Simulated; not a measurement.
# BaAl4 with Si on a Al site: unfolded bands, part 3 of 3

How much of the parent's band structure survives the defect in BaAl4 with Si on a Al site? Spin–orbit coupling is left out of the bands throughout.

DFT, PBE, plane-wave PAW, default files, scalar-relativistic.

So far. Step 4 (Effective bands): The largest force component on a free atom is 0.027 eV/Å, so the atoms are at rest for these settings too. At the Fermi level the DOS is 6.15 states/eV a cell, and on the broadened curves Al 3p holds 65 % of the total there.

## Step 5: Other settings

This step: DFT, PBE, plane-wave PAW, default files, scalar-relativistic; changed: kpoints.mp_grid.grid = [4, 4, 4].

Other settings are tried.

File input.yaml:

```yaml
crystal:
  lattice:
    - [4.5632883076, -4.5632883076, 0.0]
    - [-6.8449324614, -2.2816441538, 5.6775412983]
    - [-2.2816441538, -6.8449324614, -5.6775412983]
  atoms:
    - { symbol: Ba, position: [0.4983655699, 0.7458796786, 0.755980912] }
    - { symbol: Ba, position: [-0.0084668034, 0.494019088, 0.5041203214] }
    - { symbol: Ba, position: [0.5016344301, 0.255980912, 0.2458796786] }
    - { symbol: Ba, position: [0.0084668034, 0.0041203214, -0.005980912] }
    - { symbol: Al, position: [0.118163846, 0.3774209002, 0.1240645384] }
    - { symbol: Al, position: [0.6351925158, 0.1259354616, 0.8725790998] }
    - { symbol: Al, position: [0.1197690186, 0.8614131598, 0.6322416143] }
    - { symbol: Al, position: [0.6094025269, 0.6177583857, 0.3885868402] }
    - { symbol: Al, position: [0.8802309814, 0.1322416143, 0.3614131598] }
    - { symbol: Al, position: [0.3905974731, 0.8885868402, 0.1177583857] }
    - { symbol: Al, position: [0.881836154, 0.6240645384, 0.8774209002] }
    - { symbol: Al, position: [0.3648074842, 0.3725790998, 0.6259354616] }
    - { symbol: Al, position: [0.5, 0.875, 0.375] }
    - { symbol: Al, position: [0.0, 0.6357180546, 0.1357180546] }
    - { symbol: Al, position: [0.5, 0.375, 0.875] }
    - { symbol: Al, position: [0.0, 0.1142819454, 0.6142819454] }
    - { symbol: Al, position: [0.0, 0.875, 0.375] }
    - { symbol: Al, position: [0.5, 0.6301282951, 0.1301282951] }
    - { symbol: Si, position: [0.0, 0.375, 0.875] }
    - { symbol: Al, position: [0.5, 0.1198717049, 0.6198717049] }
kpoints:
  mp_grid: { grid: [4, 4, 4] }
scf:
  occupations: { method: fermi_dirac, width: 0.05 }
  n_extra_bands: 24
hamiltonian:
  xc: pbe
  pseudopotentials: { kind: paw }
output:
  forces: true
  stress: true
  eigenstates:
    kpoints:
      - [0.0, 0.0, 0.0]
      - [0.0, -0.16666667, -0.16666667]
      - [0.0, -0.33333333, -0.33333333]
      - [0.0, -0.5, -0.5]
      - [0.0, 0.33333333, 0.33333333]
      - [0.0, 0.16666667, 0.16666667]
      # [... 11 more points ...]
      - [0.3144375, 0.02834375, 0.34278125]
      - [0.41925, -0.128875, 0.290375]
    e_range: [-9.0, 4.0]
    unfold: { supercell_matrix: [[-1, 1, 0], [0, -1, -2], [-2, -1, -2]] }
```

The run is started by

```
> dft run input.yaml --threads 4 --pin off --max-ram 12288MiB --backend cpu --events-out ev --progress --plain --runs-dir out
```

Numbers of over 12 decimals in the logs are rounded to 6 here.

Log:

```text
[...]
Crystal: 20 atoms, lattice volume = 472.907 Å³
Basis set: ecut = 420 eV, 9265 PW (Γ), exchange–correlation on 90×128×128 points (8 copies of the dense FFT grid, shifted against one another)
Bands: 69, of which v1, the nominal top of the filled ones, is band 45 counted from 1 (44 counted from 0)
Symmetry: 4 space group operations
[...]
k-points: 18 of 64 (time reversal used)
[...]
SCF iter   1: F=—  HF=-32501.386211 eV  |F-HF|=—  |Δ(HF+E_count)|=         —  Δρ=1.62e-3  dr2=4.06e-2  ethr=1.77e-3  ⟨swp⟩=10.8  Hψ=7312  notcnv=0  defer=61
[...]
SCF iter   6: F=-32501.376704 eV  HF=-32501.376704 eV  |F-HF|=9.07e-9  |Δ(HF+E_count)|=   1.01e-7  Δρ=2.02e-6  dr2=4.08e-8  ethr=1.12e-10  ⟨swp⟩=13.8  Hψ=7402  notcnv=0
SCF 1 converged in 6 iterations: F = -32501.376704 eV  dr2 = 4.08e-8
[...]
SCF converged after 6 iterations
Free energy (F): -32501.376704 eV
[...]
Internal energy: -32501.344322 eV  (E = F + TS)
E sigma→0 (E₀):  -32501.360513 eV
Entropy (-TS):   -0.032382 eV (-1.619 meV/atom)
Fermi energy:    7.401146 eV
[...]
--- Forces (eV/Å), atoms counted from 1 ---
  atom   1  Ba     0.03222352     0.00557964     0.01193289
  atom   2  Ba    -0.03222352    -0.00557964     0.01193289
  atom   3  Ba     0.00557964     0.03222352    -0.01193289
  atom   4  Ba    -0.00557964    -0.03222352    -0.01193289
  atom   5  Al     0.01494206    -0.02162706    -0.01168530
  atom   6  Al    -0.01494206     0.02162706    -0.01168530
  atom   7  Al     0.00568881     0.02274164    -0.01471050
  atom   8  Al    -0.00568881    -0.02274164    -0.01471050
  atom   9  Al     0.02274164     0.00568881     0.01471050
  atom  10  Al    -0.02274164    -0.00568881     0.01471050
  atom  11  Al    -0.02162706     0.01494206     0.01168530
  atom  12  Al     0.02162706    -0.01494206     0.01168530
  atom  13  Al    -0.00000000     0.00000000     0.00000000
  atom  14  Al     0.01003091     0.01003091     0.00000000
  atom  15  Al    -0.00000000     0.00000000     0.00000000
  atom  16  Al    -0.01003091    -0.01003091     0.00000000
  atom  17  Al     0.00000000     0.00000000    -0.00000000
  atom  18  Al     0.01293576     0.01293576    -0.00000000
  atom  19  Si     0.00000000    -0.00000000    -0.00000000
  atom  20  Al    -0.01293576    -0.01293576    -0.00000000
  max |Σ_I F_I| component: 3.49e-17 eV/Å
--- Stress (GPa, compression-positive) ---
        0.055562       0.231846       0.000000
        0.231846       0.055562      -0.000000
        0.000000      -0.000000      -1.373967
  P = ⅓ Tr σ = -0.4209 GPa (-4.209 kbar)
--- Band table (eV; the first three rows and the last of 18) ---
  k-point 0: bands = [... 41 lower, 6.3322, 6.3474, 6.8430, 7.7539, 7.8875, 7.9954, 8.0312, 8.2436, ... 20 higher]
  k-point 1: bands = [... 41 lower, 6.5221, 6.9003, 7.0988, 7.6029, 7.7598, 7.8425, 7.9196, 8.0730, ... 20 higher]
  k-point 2: bands = [... 41 lower, 6.5368, 7.0359, 7.1469, 7.3956, 7.4078, 7.8937, 7.9714, 8.1512, ... 20 higher]
  k-point 17: bands = [... 41 lower, 6.3317, 6.5364, 6.5775, 7.4783, 7.7582, 7.7663, 7.8530, 7.8689, ... 20 higher]
```

It took 22 s on 4 threads of Intel Xeon Platinum 8559C (Emerald Rapids), shared host; peak memory 1.5 GiB.

Residual by cycle:

cycle, log10 residual and a bar from the least value:
```
        1       -1.4 ##############################
        2       -1.8 ############################
        3       -3.7 ###################
        4       -4.9 ############
        5       -6.1 #######
        6       -7.4
```

The run finished with changed settings (kpoints.mp_grid.grid = [4, 4, 4]); it serves as a test.

The two runs compared:

| quantity | this run | sound run | difference |
| --- | --- | --- | --- |
| free energy (eV) | -32501.38 | -32501.30 | -0.0740 |
| energy at zero smearing (eV) | -32501.36 | -32501.28 | -0.0832 |
| smearing term TS (eV) | 0.032382 | 0.050686 | -0.0183 |
| Fermi energy (eV) | 7.4011 | 7.3969 | 0.00425 |
| gap by band count (eV) | -1.0416 | -1.0333 | -0.00831 |
| pressure (GPa) | -0.42095 | -0.43108 | 0.0101 |

## Step 6: Outcome

- least gap of the main run, on its meshes and path: under 0.05 eV or none
- weight of the stored levels near the edges (6 eV each way at most) held by levels of under half a state: 32 %, in 21.0 levels a point
- strongest listed peak within 13 eV of the zero, at 1486.7 eV: 6.2 eV binding, mostly Al 3s
- strongest listed peak within 13 eV of the zero, at 21.2 eV: 6.2 eV binding, mostly Al 3s

**Reading.** In BaAl4 with Si on a Al site, 45 % of the unfolded weight of the stored levels near the edges (6 eV each way at most) lies in levels of weight 0.8 or more, which follow one band of the small cell, and 32 % in levels under 0.5 (counting the strongest levels, 40 or so a point); close or degenerate levels can share a band's weight without a visible splitting, and the cell has no clear gap on its mesh. At 21.2 eV the valence spectrum has its highest listed peaks within 10.8 eV at 2.1 eV (mixed, Al 3s leading), 3.1 eV (Al 3s), 4.3 eV (Al 3s), 6.2 eV (Al 3s) and 7.3 eV (Al 3s). The shell named is the one with most of the intensity, cross sections included, not always the one with most states there. The structure comes from a computed Materials Project entry, not from a measurement. Spin–orbit coupling is left out, which matters for the heavy atoms here. Point labels of the unfolded spectra are those of the small cell's ideal zone; band tables of other cells use their own zones, and a strained cell shifts the points a little. One cell of 20 atoms and one direction of each star were sampled; over many such cells the split levels would merge into broadened bands.

[Logs are printed without paths, hosts, clocks, repeated set-up lines and the standing remarks that a program may print on its own settings, such as how far it seeks lower states.]

[Hosts, paths, dates, database ids (printed as entryN), source tags and the programs' standing remarks are cut or masked in the printed files.]

[Maps of the electrostatic potential energy from the program leave out the sawtooth potential of an applied field or a dipole correction, so their vacuum need not be flat; work functions include it.]
